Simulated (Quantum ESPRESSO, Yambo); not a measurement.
# AgBr (Fm-3m): one start, several treatments of the self-energy, part 2 of 2

How much does the gap of AgBr (Fm-3m) depend on the approximation to the self-energy?

Quantum ESPRESSO 7.5 and Yambo 5.3.0; PBE and many-body steps on it, plane waves. Known limits of the many-body steps: not at the basis limit; d shell near the gap, gap tends to lie low; no spin-orbit coupling; coarse k mesh.

So far. Step 2 (Empty states on the mesh, 4×4×4 mesh, 575 bands): On this mesh the gap is 0.672 eV. Step 4 (G0W0, Godby-Needs plasmon pole): The gap on the mesh goes from 0.67 eV to 2.09 eV, a correction of +1.41 eV.

The database entry behind the starting cell differs from later determinations by our own check (about 0.6 % short of the room-temperature cell), so it need not match the best structure at ambient conditions.

## Step 5: One-shot COHSEX

This step: one-shot COHSEX on PBE, plane waves, norm-conserving pseudopotentials.

Contents of gw4.in:

```
HF_and_locXC
gw0
dyson
cohsex
em1s
rim_cut
RandQpts= 1000000
RandGvec= 1 RL
EXXRLvcs= 76 Ry
VXCRLvcs= 304 Ry
Chimod= "HARTREE"
% BndsRnXs
 1 | 245 |
%
NGsBlkXs= 17 Ry
% LongDrXs
 1 | 1 | 1 |
%
% GbndRnge
 1 | 245 |
%
DysSolver= "n"
ExtendOut
% QPkrange
 3 | 3 | 17 | 20 |
 1 | 1 | 17 | 20 |
%
```

Command:

```console
> OMP_NUM_THREADS=1 mpirun -n 4 yambo -F gw4.in -J gw4 -C gw4 > gw4.log
```

Log:

```text
 Yambo, version 5.3.0

 [02] CORE Variables Setup
 =========================

  [... cell, symmetries and grids as in the set-up ...]

  [02.05] Energies & Occupations
  ==============================

  [X] === General ===
  [X] Electronic Temperature                        :  0.000000  0.000000 [eV K]
  [X] Bosonic    Temperature                        :  0.000000  0.000000 [eV K]
  [X] Finite Temperature mode                       : no
  [X] El. density                                   :  0.76131E+24 [cm-3]
  [X] Fermi Level                                   :  9.717580 [eV]

  [X] === Gaps and Widths ===
  [X] Conduction Band Min                           :  0.672400 [eV]
  [X] Valence Band Max                              :  0.000000 [eV]
  [X] Filled Bands                                  :  18
  [X] Empty Bands                                   :    19   575
  [X] Direct Gap                                    :  2.604421 [eV]
  [X] Direct Gap localized at k                     :  1
  [X] Indirect Gap                                  :  0.672400 [eV]
  [X] Indirect Gap between kpts                     :  3  1
  [X] Last valence band width                       :  2.284116 [eV]
  [X] 1st conduction band width                     :  4.310293 [eV]

 [03] Transferred momenta grid and indexing
 ==========================================

 IBZ Q-points                                      :   8
 BZ  Q-points                                      :   64

 K/Q-points units:
 rlu = crystal or reduced units; cc = cartesian coordinates; iku = interal k-units

 Q [1]          [rlu]:  0.000000  0.000000  0.000000
 Q [2]          [rlu]:  0.11377E-17  0.11377E-17  0.25000
 Q [3]          [rlu]: -0.22755E-17 -0.22755E-17 -0.50000
[...]
[xc] Functional : Perdew, Burke & Ernzerhof(X)+Perdew, Burke & Ernzerhof(C)
 [xc] LIBXC used to calculate xc functional
  PP Number of Atomic Species                      :  2
  NLCC RL compoments                               :  28571
  PP Number of Atomic Species                      :  2
  NLCC RL compoments                               :  28571

 [xc] E_xc :  -26.50683 [Ha]
      E_xc :  -53.01365 [Ry]

  Local XC kind (lXC) : Perdew, Burke & Ernzerhof(X)+Perdew, Burke & Ernzerhof(C)
  Non-Local XC kind (nlXC) : Hartree-Fock

  Corrections @ K [1] :  [eV]
 <17|nlXC|17> = -19.87249 -0.11956E-17 <17|lXC|17> = -14.93821 -0.47204E-15
 <18|nlXC|18> = -19.87253  0.39273E-17 <18|lXC|18> = -14.93821  0.000000
 <19|nlXC|19> = -7.964385 -0.23713E-17 <19|lXC|19> = -11.69944  0.37763E-15
[...]
Corrections @ K [3] :  [eV]
[...]
<19|nlXC|19> = -5.459484 -0.29227E-18 <19|lXC|19> = -9.398565  0.14161E-15
 <20|nlXC|20> = -9.525898 -0.18491E-18 <20|lXC|20> = -14.59550 -0.48679E-16

 [08] Dyson equation: Newton solver
 ==================================

 [Newton] Sc step       :  0.100000 [eV]
 [Newton] Sc steps      :  1

  [08.01] G0W0 (COHSEX)
  =====================

  [  GW  ] Bands range     :   1  20

  QP @ state[ 1 ] K range:  1  1
  QP @ state[ 1 ] b range:  17  20
  QP @ state[ 2 ] K range:  3  3
  QP @ state[ 2 ] b range:  17  20

   Sc Empty Bands                                   : no
   Sc bands terminator                              : no
   Sx RL components                                 :   3647

   QP @ state[ 1 ] K range                          :  1  1
   QP @ state[ 1 ] b range                          :  17  20
   QP @ state[ 2 ] K range                          :  3  3
   QP @ state[ 2 ] b range                          :  17  20
   GF WF`s kind                                     : Perdew, Burke & Ernzerhof(X)+Perdew, Burke & Ernzerhof(C)
   Xs energies kind                                 : Perdew, Burke & Ernzerhof(X)+Perdew, Burke & Ernzerhof(C)
   Xs WF`s kind                                     : Perdew, Burke & Ernzerhof(X)+Perdew, Burke & Ernzerhof(C)

 [11] Game Over & Game summary
```

Numbers from this step:

| Property | Result |
| --- | --- |
| quasiparticle gap on the points computed | 2.742 eV |
| starting gap on the mesh | 0.6724 eV |
| k of the valence top | 0, 0, -0.5 |
| k of the conduction bottom | 0, 0, 0 |
| least direct quasiparticle gap on the computed points | 4.991 eV |
| Z at the valence top | 1 |
| Z at the conduction bottom | 1 |

Against G0W0 in Yambo (4×4×4 mesh, 245 bands, screening to 231.3 eV, Godby-Needs plasmon pole), the gap moves by +0.656 eV.

## Step 6: One-shot Hartree-Fock

This step: one-shot Hartree-Fock on PBE, plane waves, norm-conserving pseudopotentials.

Contents of gw5.in:

```
HF_and_locXC
rim_cut
RandQpts= 1000000
RandGvec= 1 RL
EXXRLvcs= 76 Ry
VXCRLvcs= 304 Ry
% QPkrange
 3 | 3 | 17 | 20 |
 1 | 1 | 17 | 20 |
%
```

Command:

```console
> OMP_NUM_THREADS=1 mpirun -n 4 yambo -F gw5.in -J gw5 -C gw5 > gw5.log
```

Log:

```text
 Yambo, version 5.3.0

 [02] CORE Variables Setup
 =========================

  [... cell, symmetries and grids as in the set-up ...]

  [02.05] Energies & Occupations
  ==============================

  [X] === General ===
  [X] Electronic Temperature                        :  0.000000  0.000000 [eV K]
  [X] Bosonic    Temperature                        :  0.000000  0.000000 [eV K]
  [X] Finite Temperature mode                       : no
  [X] El. density                                   :  0.76131E+24 [cm-3]
[...]
[xc] E_xc :  -26.50683 [Ha]
      E_xc :  -53.01365 [Ry]

  Local XC kind (lXC) : Perdew, Burke & Ernzerhof(X)+Perdew, Burke & Ernzerhof(C)
  Non-Local XC kind (nlXC) : Hartree-Fock

  Corrections @ K [1] :  [eV]
 <17|nlXC|17> = -19.87249 -0.11956E-17 <17|lXC|17> = -14.93821 -0.47204E-15
 <18|nlXC|18> = -19.87253  0.39273E-17 <18|lXC|18> = -14.93821  0.000000
 <19|nlXC|19> = -7.964385 -0.23713E-17 <19|lXC|19> = -11.69944  0.37763E-15
[...]
Corrections @ K [3] :  [eV]
[...]
<19|nlXC|19> = -5.459484 -0.29227E-18 <19|lXC|19> = -9.398565  0.14161E-15
 <20|nlXC|20> = -9.525898 -0.18491E-18 <20|lXC|20> = -14.59550 -0.48679E-16

 [08] Game Over & Game summary
```

Numbers from this step:

* quasiparticle gap on the mesh: 9.589 eV
* starting gap on the mesh: 0.6724 eV
* k of the valence top: 0, 0, -0.5
* k of the conduction bottom: 0, 0, 0
* least direct quasiparticle gap on the computed points: 11.27 eV

Against G0W0 in Yambo (4×4×4 mesh, 245 bands, screening to 231.3 eV, Godby-Needs plasmon pole), the gap moves by +7.503 eV.

## Step 7: Side by side

| run | mesh | bands | screening cutoff (eV) | DFT gap (eV) | gap on the mesh (eV) | direct (eV) |
| --- | --- | --- | --- | --- | --- | --- |
| G0W0, Godby-Needs plasmon pole | 4×4×4 | 245 | 231.3 | 0.672 | 2.086 | 4.523 |
| one-shot COHSEX | 4×4×4 | 245 | 231.3 | 0.672 | 2.742 | 4.991 |
| one-shot Hartree-Fock | 4×4×4 | - | - | 0.672 | 9.589 | 11.274 |

## Step 8: Results

| Property | Result |
| --- | --- |
| G0W0, Godby-Needs plasmon pole | 2.086 eV |
| one-shot COHSEX | 2.742 eV |
| one-shot Hartree-Fock | 9.589 eV |
| known limits | not at the basis limit; d shell near the gap, gap tends to lie low; no spin-orbit coupling; coarse k mesh |

**Reading.** One-shot COHSEX: +0.656 eV against G0W0, Godby-Needs plasmon pole. One-shot Hartree-Fock: +7.503 eV against G0W0, Godby-Needs plasmon pole. Bare exchange alone opens the gap to 9.59 eV; against G0W0, correlation takes back 7.50 eV. Static COHSEX lies above G0W0: it lacks the factor Z and overstates the Coulomb hole of the filled states. Bands and cutoff are finite, so the gap is not at the basis limit. The miss can reach some tenths of an eV and take either sign; the mesh is an error of its own. The 4×4×4 mesh is coarse for this cell, which bears on the long-range parts of exchange and screening. A d shell, filled or nearly so, lies near the gap. One-shot GW converges very slowly in bands there, not always from below, and on a semilocal start the gap tends to come out low; starts rich in exact exchange can overshoot instead. The many-body steps are scalar-relativistic: spin-orbit coupling is not in them.

[Paths, hosts, dates, memory and timing lines, banners, echoed tables and standing remarks are left out of the program output.]

[Logs are printed without paths, hosts, clocks, repeated set-up lines and the standing remarks that a program may print on its own settings, such as how far it seeks lower states.]

[Runs of the session that timed out or met a known fault of the program may be left out.]

[Hosts, paths, dates, database ids (printed as entryN), source tags and the programs' standing remarks are cut or masked in the printed files.]
